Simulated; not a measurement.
The compound is LiVS2 (P-3m1).

```
Li V S
1.0
     2.39023    0.00000   -2.39023
    -2.39023    2.39023    0.00000
     3.54383    3.54383    3.54383
Li V S
1 1 2
Direct
  0.00000 0.00000 0.50000
  0.00000 0.00000 0.00000
  0.33333 0.66667 0.23500
  0.66667 0.33333 0.76500
```

The cell and positions come from the Crystallography Open Database and are kept as given unless a step says otherwise. PAW set soft_2, made with PBE.

A constrained-RPA run (non-magnetic LDA; V d, bands v1 to c4, 6×6×4 mesh, medium accuracy) builds 5 functions on bands 4.0 eV wide, with 2.0 electrons in the window. The bare on-site interaction is 13.6 eV and the bare J 0.42 eV.

Estimate U, U′ and J.

On the V d shell, U = 2.27 eV (17 % of the bare value), U′ = 1.61 eV, J = 0.31 eV.

The parent state is non-magnetic and the interaction static (zero frequency); U depends on the window and the orbitals, so it belongs to this model alone.

Cost of the run (SCF and constrained RPA, LDA, LiVS2, 4 atoms, k-mesh 12×12×4, cutoff 420 eV, screening k-mesh 6×6×4): 4.8 min of wall time on 4 threads of Arm Neoverse V1, shared host.

[Paths, hosts, dates, memory and timing lines, banners, echoed tables and standing remarks are left out of the program output.]

[Logs are printed without paths, hosts, clocks, repeated set-up lines and the standing remarks that a program may print on its own settings, such as how far it seeks lower states.]

[Runs of the session that timed out or met a known fault of the program may be left out.]

[Hosts, paths, dates, database ids (printed as entryN), source tags and the programs' standing remarks are cut or masked in the printed files.]
